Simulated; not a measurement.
## How settings change the result for liquid Cu at 1420 K (187 atoms)

One fixed geometry of liquid Cu at 1420 K (187 atoms) is solved on a ladder of settings. A setting counts as converged where the r.m.s. difference of forces stays under 1 % of the r.m.s. force.

Method: Kohn-Sham DFT, PBE, PAW (set soft_2), plane waves.

**Experiments to compare with.** Reference experimental self-diffusion coefficient of liquid Cu quoted from refs. [30, 31] (as quoted in “Orbital free ab initio molecular dynamics simulation study of some   static and dynamic properties of liquid noble metals”, 2012, arxiv:1210.2183): self-diffusion coefficient of Cu 4e-05 cm²/s at 1423 K.

## (1) Starting point

The cell holds 187 atoms: 187 Cu. Its edges and angles: a = 13.530 Å, b = 13.530 Å, c = 13.530 Å, α = 90.0°, β = 90.0°, γ = 90.0°. 187 atoms (187 Cu) placed at random at 7.97 g/cm³, melted at 1920 K for 20 ps at fixed volume with the EAM Cu potential (Mishin et al., Phys. Rev. B 63, 224106 (2001)). Snapshot at the end of a hold of 20 ps at 1420 K and fixed volume. The starting density is a measured one.

Before any run, some limits are plain. The network of bonds at the start is that of the classical potential that made the cell, and needn't be the one that DFT or experiment would give. The electron count is odd and the run has no spin polarisation, so levels at the top are partly filled by construction. Sampling is at Γ alone, for a cell whose shortest periodic width is 14 Å.

## (2) Plane-wave single point

The first run fixes the reference, at a cutoff of 420 eV.

Input file input.yaml:

```yaml
crystal:
  lattice:
    - [13.53, 0.0, 0.0]
    - [0.0, 13.53, 0.0]
    - [0.0, 0.0, 13.53]
  atoms:
    - { symbol: Cu, position: [0.98111, 0.10633, 0.2293] }
    - { symbol: Cu, position: [0.40375, 0.53778, 0.79953] }
    - { symbol: Cu, position: [0.96134, 0.97235, 0.12932] }
    - { symbol: Cu, position: [0.44015, 0.7936, 0.88838] }
    - { symbol: Cu, position: [0.21018, 0.56461, 0.75104] }
    - { symbol: Cu, position: [0.64897, 0.86262, 0.51732] }
    - { symbol: Cu, position: [0.52825, 0.98792, 0.11094] }
    - { symbol: Cu, position: [0.43873, 0.05602, 0.73157] }
    - { symbol: Cu, position: [0.05619, 0.88396, 0.74226] }
    - { symbol: Cu, position: [0.11367, 0.86305, 0.43286] }
    - { symbol: Cu, position: [0.54543, 0.7139, 0.40075] }
    - { symbol: Cu, position: [0.6864, 0.77722, 0.15385] }
    - { symbol: Cu, position: [0.7217, 0.68751, 0.47245] }
    - { symbol: Cu, position: [0.36106, 0.1031, 0.10975] }
    - { symbol: Cu, position: [0.25048, 0.37299, 0.36799] }
    - { symbol: Cu, position: [0.72136, 0.97082, 0.77318] }
    - { symbol: Cu, position: [0.31629, 0.01116, 0.28407] }
    - { symbol: Cu, position: [0.05392, 0.67472, 0.50579] }
    - { symbol: Cu, position: [0.5625, 0.08281, 0.88887] }
    - { symbol: Cu, position: [0.46023, 0.35196, 0.65702] }
    - { symbol: Cu, position: [0.2067, 0.37379, 0.75261] }
    - { symbol: Cu, position: [0.24763, 0.20083, 0.07309] }
    - { symbol: Cu, position: [0.42731, 0.67326, 0.21527] }
    - { symbol: Cu, position: [0.39733, 0.49058, 0.46188] }
    - { symbol: Cu, position: [0.79535, 0.64117, 0.16573] }
    - { symbol: Cu, position: [0.61392, 0.35004, 0.26392] }
    - { symbol: Cu, position: [0.3868, 0.31602, 0.00749] }
    - { symbol: Cu, position: [0.66322, 0.6063, 0.63172] }
    - { symbol: Cu, position: [0.25892, 0.83444, 0.98474] }
    - { symbol: Cu, position: [0.63005, 0.26027, 0.9361] }
    - { symbol: Cu, position: [0.51218, 0.94815, 0.5957] }
    - { symbol: Cu, position: [0.59389, 0.5288, 0.4796] }
    [... 149 atom lines left out ...]
    - { symbol: Cu, position: [0.2191, 0.84309, 0.17053] }
    - { symbol: Cu, position: [0.40235, 0.99208, 0.90169] }
    - { symbol: Cu, position: [0.06627, 0.6336, 0.85977] }
    - { symbol: Cu, position: [0.56616, 0.1571, 0.72911] }
    - { symbol: Cu, position: [0.91353, 0.45059, 0.87801] }
    - { symbol: Cu, position: [0.48512, 0.5316, 0.64251] }
kpoints:
  mp_grid: { grid: [1, 1, 1] }
hamiltonian:
  xc: pbe
scf:
  occupations: { method: methfessel_paxton, width: 0.15 }
output:
  forces: true
  stress: true
  populations: intrinsic
  dos:
    method: { smearing: { sigma: 0.15 } }
    de: 0.1
    projected: { site_lists: { Cu: [Cu] } }
  eigenvalues: true
  write_density: true
  write_potential: true
  volumetric_format: npy
```

The run is started by

```bash
dft run input.yaml --threads 8 --pin off --max-ram 31232MiB --backend cpu --events-out ev --progress --plain --runs-dir out
```

Numbers of over 12 decimals in the logs are rounded to 6 here.

Log:

```text
Engine: dft, aarch64-unknown-linux-gnu
Pseudopotentials: kind: paw
Pseudopotential: Cu, paw, valence charge 19, recommended cutoff 420 eV (normal), Cu.paw
[... 5 lines on functional and potentials left out ...]
Crystal: 187 atoms, lattice volume = 2476.814 Å³
Basis set: ecut = 420 eV, 48489 PW (Γ), exchange–correlation on 192×192×192 points (8 copies of the dense FFT grid, shifted against one another)
Bands: 2132, of which v1, the nominal top of the filled ones, is band 1777 counted from 1 (1776 counted from 0)
Symmetry: 1 space group operations
Space group: P1 (ITA 1), of the structure as read, at distance tolerance 1.4e-4 Å
k-points: 1
[... 3 lines on functional and potentials left out ...]
Initial density: superposition of atomic densities (neutral atoms: chi_scale 0, normalization atom), corrected by the library's trained network
Initial wavefunctions: pseudopotential atomic-orbital guess
Functional: x = pbe(κ = 0.804, μ = 0.219515), c = pbe(β = 0.066725)
SCF iter   1: F=—  HF=-1238851.801781 eV  |F-HF|=—  |Δ(HF+E_count)|=         —  Δρ=4.06e-3  dr2=5.82e-1  ethr=1.77e-3  ⟨swp⟩=5.0  Hψ=7229  notcnv=0  defer=201
preconditioner: auto → Kerker (q_TF=auto, 2.897 Å⁻¹)  [metal: Δε(μ)=0.084 eV  Ē_g=9.229 eV  σ=0.150 eV  W_gap=0.43  n_scr=1020 (ndim 8)  ℏωp=33.8 eV  f_vac=0.005  D(μ)=44.30/eV (n_scr^D=250)]
SCF iter   2: F=—  HF=-1238851.773375 eV  |F-HF|=—  |Δ(HF+E_count)|=   2.84e-2  S|Δr|=    0.00e0  Δρ=1.58e-3  dr2=2.17e-1  ethr=1.64e-5  ⟨swp⟩=2.0  Hψ=2474  notcnv=0  defer=197
SCF iter   3: F=—  HF=-1238851.760156 eV  |F-HF|=—  |Δ(HF+E_count)|=   1.32e-2  S|Δr|=    0.00e0  Δρ=1.14e-3  dr2=1.01e-1  ethr=6.12e-6  ⟨swp⟩=2.0  Hψ=1834  notcnv=0  defer=197
SCF iter   4: F=—  HF=-1238851.751382 eV  |F-HF|=—  |Δ(HF+E_count)|=   8.77e-3  S|Δr|=    0.00e0  Δρ=3.18e-4  dr2=1.35e-2  ethr=2.83e-6  ⟨swp⟩=3.0  Hψ=2926  notcnv=0  defer=197
SCF iter   5: F=—  HF=-1238851.750694 eV  |F-HF|=—  |Δ(HF+E_count)|=   6.88e-4  S|Δr|=    0.00e0  Δρ=1.49e-4  dr2=1.41e-3  ethr=3.80e-7  ⟨swp⟩=2.0  Hψ=1882  notcnv=0  defer=197
SCF iter   6: F=—  HF=-1238851.750549 eV  |F-HF|=—  |Δ(HF+E_count)|=   1.45e-4  S|Δr|=    0.00e0  Δρ=1.17e-4  dr2=4.37e-4  ethr=3.96e-8  ⟨swp⟩=2.0  Hψ=3598  notcnv=0  defer=197
SCF iter   7: F=—  HF=-1238851.750368 eV  |F-HF|=—  |Δ(HF+E_count)|=   1.81e-4  S|Δr|=    0.00e0  Δρ=4.82e-5  dr2=1.22e-4  ethr=1.23e-8  ⟨swp⟩=2.0  Hψ=3597  notcnv=0  defer=197
SCF iter   8: F=—  HF=-1238851.754629 eV  |F-HF|=—  |Δ(HF+E_count)|=   4.26e-3  S|Δr|=    0.00e0  Δρ=1.36e-5  dr2=1.58e-5  ethr=3.44e-9  ⟨swp⟩=3.0  Hψ=3902  notcnv=0  defer=201
SCF iter   9: F=—  HF=-1238851.754673 eV  |F-HF|=—  |Δ(HF+E_count)|=   4.48e-5  S|Δr|=    0.00e0  Δρ=1.04e-5  dr2=3.33e-6  ethr=4.45e-10  ⟨swp⟩=2.0  Hψ=3599  notcnv=0  defer=201
SCF iter  10: F=—  HF=-1238851.754673 eV  |F-HF|=—  |Δ(HF+E_count)|=   4.09e-7  S|Δr|=    0.00e0  Δρ=7.29e-6  dr2=1.43e-6  ethr=9.38e-11  ⟨swp⟩=2.0  Hψ=3598  notcnv=0  defer=201
SCF iter  11: F=—  HF=-1238851.754673 eV  |F-HF|=—  |Δ(HF+E_count)|=   1.90e-7  S|Δr|=    0.00e0  Δρ=2.63e-6  dr2=2.96e-7  ethr=4.03e-11  ⟨swp⟩=2.0  Hψ=3597  notcnv=0  defer=201
SCF iter  12: F=-1238851.754673 eV  HF=-1238851.754673 eV  |F-HF|=6.89e-8  |Δ(HF+E_count)|=   3.33e-8  S|Δr|=    0.00e0  Δρ=1.37e-6  dr2=6.22e-8  ethr=2.81e-12  ⟨swp⟩=11.0  Hψ=14500  notcnv=0
SCF 1 converged in 12 iterations: F = -1238851.754673 eV  dr2 = 6.22e-8
  greatest PAW one-centre occupation: 1.000 electrons in one spin orbital (limit 2), on the Cu atom at site 38 (counted from 0), in its partial waves of l = 0
SCF converged after 12 iterations
Stability not checked: this state was not tested for a lower state beside it, because cold or Methfessel-Paxton smearing, or corrected tetrahedra, fill the levels in a way that the test cannot read (fill_not_monotonic; see scf.lower_state_search)
Free energy (F): -1238851.754673 eV
Harris-Foulkes:  -1238851.754673 eV  (|F-HF|=6.89e-8)
Internal energy: -1238851.832491 eV  (E = F + TS)
E sigma→0 (E₀):  -1238851.774127 eV
Entropy (-TS):   0.077818 eV (0.416 meV/atom)
Fermi energy:    14.709825 eV
--- Per-component energies (eV) ---
  E_band       = -74738.007022
  E_kinetic    = 56057.652381
  E_local      = -827352.964967  (includes V_loc(G=0)·N_el)
  E_nonlocal   = 73252.258275
  E_hartree    = 364923.011402
  E_xc         = -16637.947240
  E_vxc        = -21462.345712  (∫ρ·V_xc dr)
  E_paw        = -311274.054954  (= ΣΔE_a)
  E_vpaw       = -85078.785000  (= ΣTr[D̂ρ^β])
  E_aug_tail   = 0.053010  (compensation charges beyond the density's cutoff)
  E_ewald      = -577819.840399
  E_smearing   = 0.077818  (= −TS)
  E_closure    = 0.000000  (closes the sum)
  Σ components = -1238851.754673   (vs F -1238851.754673, Δ=0.00e0)
--- Forces (eV/Å), atoms counted from 1 ---
  atom   1  Cu     0.30195967    -0.17672140     0.80419196
  atom   2  Cu    -0.46534069     0.15507965     0.10896655
  atom   3  Cu    -0.06638812    -1.67892014     0.45298289
  atom   4  Cu     0.77402434    -1.19380025     1.45956685
  atom   5  Cu     0.90607752    -1.71085775     2.64240623
  atom   6  Cu     0.59778136     0.12433689    -0.50260081
  atom   7  Cu     0.92454585     0.94412073    -0.26147178
  atom   8  Cu    -0.47631858    -3.88485599     0.60367440
  atom   9  Cu    -0.25414618    -0.42197222     0.12153452
  atom  10  Cu    -0.75127754    -0.31425159     0.45324670
  atom  11  Cu    -0.26128028    -0.86538375     0.19871803
  atom  12  Cu     0.22537680    -1.70556664     0.87190386
  atom  13  Cu    -2.27722035     0.43891870     0.09379400
  atom  14  Cu     2.27579443    -2.17672853     0.71840980
[...]
atom 186  Cu    -0.38661145     1.60237340     1.80193145
  atom 187  Cu     2.03647279    -0.06704570    -0.30437165
  max |Σ_I F_I| component: 1.46e-5 eV/Å
--- Stress (GPa, compression-positive) ---
        0.678054       0.047156       0.623396
        0.047156       1.134839      -0.856856
        0.623396      -0.856856       1.319685
  P = ⅓ Tr σ = 1.0442 GPa (10.442 kbar)
--- Band table (eV) ---
  k-point 0: bands = ["-98.2949", "-98.2440", "-98.2299", "-98.2260", [... 2116 levels ...], "25.7867", "25.8273", "25.8369", "25.8513", "25.9127", "25.9488", "25.9809", "25.9866", "26.0113", "26.0684", "26.1064", "26.1146"]
--- intrinsic populations: 187 sites ---
  site symbol       q [e]
     0     Cu     18.9799
     1     Cu     18.9961
     2     Cu     18.9908
[...]
186     Cu     19.0307
  spilling = 0.000000 (of n_electrons = 3553.000000)
```

It took 6.7 min on 8 threads of Arm Neoverse V1, shared host; peak memory 12 GiB.

Read from the output:

| Item | Value |
| --- | --- |
| free energy | -1238851.7547 eV |
| free energy per atom | -6624.8757 eV/atom |
| SCF cycles | 12 |
| pressure | 1.044 GPa |
| r.m.s. force component | 0.9083 eV/Å |
| longest force | 4.023 eV/Å |
| Fermi energy | 14.71 eV |
| levels partly filled by over 2 per cent | 6 |

The r.m.s. force component of 0.91 eV/Å and the pressure of 1.0 GPa set the scale for the differences below.

## (3) Support functions high

The cell is solved in localised support functions.

This step: Kohn-Sham DFT, PBE, PAW (set soft_2), localised support functions (high).

input.yaml, the sections that differ from step 2:

```yaml
scf:
  occupations: { method: methfessel_paxton, width: 0.15 }
  eigensolver: { kind: { support_functions: { accuracy: high } } }
  max_iter: 150
output:
  forces: true
  stress: true
  populations: true
  dos:
    method: { smearing: { sigma: 0.15 } }
    de: 0.1
    projected: { site_lists: { Cu: [Cu] } }
# crystal, kpoints, hamiltonian: as in step 2
```

Log:

```text
Warning: scf.eigensolver.kind.support_functions: disabling space-group detection — the functions' gradient is summed over unrotated k-points, so no spatial operation reduces the k-mesh or symmetrises the density; time reversal is kept, so that k and −k are solved as one point where they differ and the mesh holds both, and exact exchange and, on two spinor components, a DFT+U term hold to it where the run has them: [...]
settings of this run that can trade accuracy for cost: scf.eigensolver.kind.support_functions [...]
[...]
Crystal: 187 atoms, lattice volume = 2476.814 Å³
Basis set: ecut = 420 eV, 48489 PW (Γ), exchange–correlation on 192×192×192 points (8 copies of the dense FFT grid, shifted against one another)
Bands: 2132, of which v1, the nominal top of the filled ones, is band 1777 counted from 1 (1776 counted from 0)
Symmetry: 1 space group operations
k-points: 1
[...]
SCF iter   1: F=—  HF=-1238931.248410 eV  |F-HF|=—  |Δ(HF+E_count)|=         —  Δρ=2.04e-1  dr2=6.50e2  ethr=1.00e-1
[...]
SCF iter  32: F=—  HF=-1238852.396314 eV  |F-HF|=—  |Δ(HF+E_count)|=   4.25e-4  S|Δr|=    0.00e0  Δρ=6.82e-7  dr2=1.25e-8  ethr=1.00e-12  κ⁻¹=4.3e-1(r=2)
SCF iter  33: F=-1238852.397159 eV  HF=-1238852.397159 eV  |F-HF|=6.05e-9  |Δ(HF+E_count)|=   8.45e-4  S|Δr|=    0.00e0  Δρ=7.08e-7  dr2=8.89e-9  ethr=1.00e-12
SCF 1 converged in 33 iterations: F = -1238852.414487 eV  dr2 = 8.89e-9
[...]
output.dos: on the support functions the solved levels are converged up to 6.856 eV from the Fermi level, so that the curves end at 6.044 eV, below the run's highest bands: a larger scf.n_extra_bands or scf.max_iter (beside forces or a stress its default or more) can extend them
the matrices among the support functions were diagonalised in the basis of the SCF's bands, which misses a state that none of these holds: the run has no GPU that diagonalises such matrices
SCF converged after 33 iterations
[...]
Free energy (F): -1238852.414487 eV
[...]
Internal energy: -1238852.492390 eV  (E = F + TS)
E sigma→0 (E₀):  -1238852.433963 eV
Entropy (-TS):   0.077902 eV (0.417 meV/atom)
Fermi energy:    14.706691 eV
[...]
Σ components = -1238852.414487   (vs F -1238852.414487, Δ=0.00e0)
--- Forces (eV/Å), atoms counted from 1 ---
  atom   1  Cu     0.30080672    -0.17429527     0.80459478
  atom   2  Cu    -0.46463881     0.15432499     0.10941760
  atom   3  Cu    -0.06506843    -1.68127142     0.45419059
  atom   4  Cu     0.77607561    -1.19502691     1.46020755
[...]
atom 187  Cu     2.03809156    -0.06823185    -0.30266515
  max |Σ_I F_I| component: 7.97e-4 eV/Å
--- Stress (GPa, compression-positive) ---
        0.659235       0.047588       0.624492
        0.047588       1.115591      -0.857173
        0.624492      -0.857173       1.300892
  P = ⅓ Tr σ = 1.0252 GPa (10.252 kbar)
--- Band table (eV) ---
[...]
guard bands above this table: 308 of the run's 2132 bands (output.publish_guard_bands: true publishes all)
--- Löwdin populations: 187 sites ---
  site symbol       q [e]
     0     Cu     18.8360
     1     Cu     18.8505
     2     Cu     18.8670
[...]
186     Cu     18.8863
  spilling = 0.007342 (of n_electrons = 3553.000000)
[...]
```

The job ended after 46 min (8 threads; peak memory 15 GiB).

The program notes that the band table was not solved further than the SCF left it, the correction for the support functions is uncertain and it switched symmetry off.

Keys that differ from the reference: support_functions.accuracy = "high" and scf.max_iter = 150.

Forces differ from the reference by 1.2 meV/Å r.m.s., 0.13 % of their size, well within a tolerance of 1 %; the energy by -3.5 meV/atom. It took 46 min and 33 cycles; the reference's time can't be set against it, since the two runs asked for unlike analyses.

## (4) Dispersion D3(BJ)+ATM

Semilocal functionals miss long-range dispersion, so a term for it is added. Such a term doesn't depend on the density, so the levels stay.

This step: Kohn-Sham DFT, PBE+D3(BJ) with three-body term, PAW (set soft_2), plane waves.

input.yaml, the sections that differ from step 3:

```yaml
hamiltonian:
  xc: pbe
  dispersion: d3bjatm
scf:
  occupations: { method: methfessel_paxton, width: 0.15 }
output:
  forces: true
  stress: true
  populations: true
  dos:
    method: { smearing: { sigma: 0.15 } }
    de: 0.1
    projected: { site_lists: { Cu: [Cu] } }
  eigenvalues: true
# crystal, kpoints: as in step 3
```

Log:

```text
[...]
Crystal: 187 atoms, lattice volume = 2476.814 Å³
Basis set: ecut = 420 eV, 48489 PW (Γ), exchange–correlation on 192×192×192 points (8 copies of the dense FFT grid, shifted against one another)
Bands: 2132, of which v1, the nominal top of the filled ones, is band 1777 counted from 1 (1776 counted from 0)
Symmetry: 1 space group operations
[...]
k-points: 1
[...]
SCF iter   1: F=—  HF=-1238938.332943 eV  |F-HF|=—  |Δ(HF+E_count)|=         —  Δρ=4.06e-3  dr2=5.82e-1  ethr=1.77e-3  ⟨swp⟩=5.0  Hψ=7229  notcnv=0  defer=201
[...]
SCF iter  11: F=—  HF=-1238938.285835 eV  |F-HF|=—  |Δ(HF+E_count)|=   1.90e-7  S|Δr|=    0.00e0  Δρ=2.63e-6  dr2=2.96e-7  ethr=4.03e-11  ⟨swp⟩=2.0  Hψ=3597  notcnv=0  defer=201
SCF iter  12: F=-1238938.285835 eV  HF=-1238938.285835 eV  |F-HF|=6.87e-8  |Δ(HF+E_count)|=   3.33e-8  S|Δr|=    0.00e0  Δρ=1.37e-6  dr2=6.23e-8  ethr=2.81e-12  ⟨swp⟩=8.0  Hψ=8914  notcnv=0
SCF 1 converged in 12 iterations: F = -1238938.285835 eV  dr2 = 6.23e-8
[...]
SCF converged after 12 iterations
[...]
Free energy (F): -1238938.285835 eV
[...]
Internal energy: -1238938.363654 eV  (E = F + TS)
E sigma→0 (E₀):  -1238938.305290 eV
Entropy (-TS):   0.077818 eV (0.416 meV/atom)
Fermi energy:    14.709825 eV
[...]
Σ components = -1238938.285835   (vs F -1238938.285835, Δ=0.00e0)
--- Forces (eV/Å), atoms counted from 1 ---
  atom   1  Cu     0.30640977    -0.16475804     0.81493172
  atom   2  Cu    -0.47124446     0.15209661     0.10486152
  atom   3  Cu    -0.06747706    -1.68120611     0.46057993
  atom   4  Cu     0.77837682    -1.19592608     1.45136387
[...]
atom 187  Cu     2.02745817    -0.07581242    -0.30226716
  max |Σ_I F_I| component: 1.44e-5 eV/Å
--- Stress (GPa, compression-positive) ---
       -4.443262       0.044033       0.619070
        0.044033      -3.977617      -0.851009
        0.619070      -0.851009      -3.800812
  P = ⅓ Tr σ = -4.0739 GPa (-40.739 kbar)
--- Band table (eV) ---
[...]
--- Löwdin populations: 187 sites ---
  site symbol       q [e]
     0     Cu     18.8361
     1     Cu     18.8506
     2     Cu     18.8671
[...]
186     Cu     18.8864
  spilling = 0.007336 (of n_electrons = 3553.000000)
```

The job ended after 6.3 min (8 threads; peak memory 12 GiB; 49 min of CPU time).

Forces differ from the reference by 6.6 meV/Å r.m.s., 0.73 % of their size; the pressure by -5.1 GPa.

[end of part 1 of 3]

[Logs are printed without paths, hosts, clocks, repeated set-up lines and the standing remarks that a program may print on its own settings, such as how far it seeks lower states.]

[Hosts, paths, dates, database ids (printed as entryN), source tags and the programs' standing remarks are cut or masked in the printed files.]
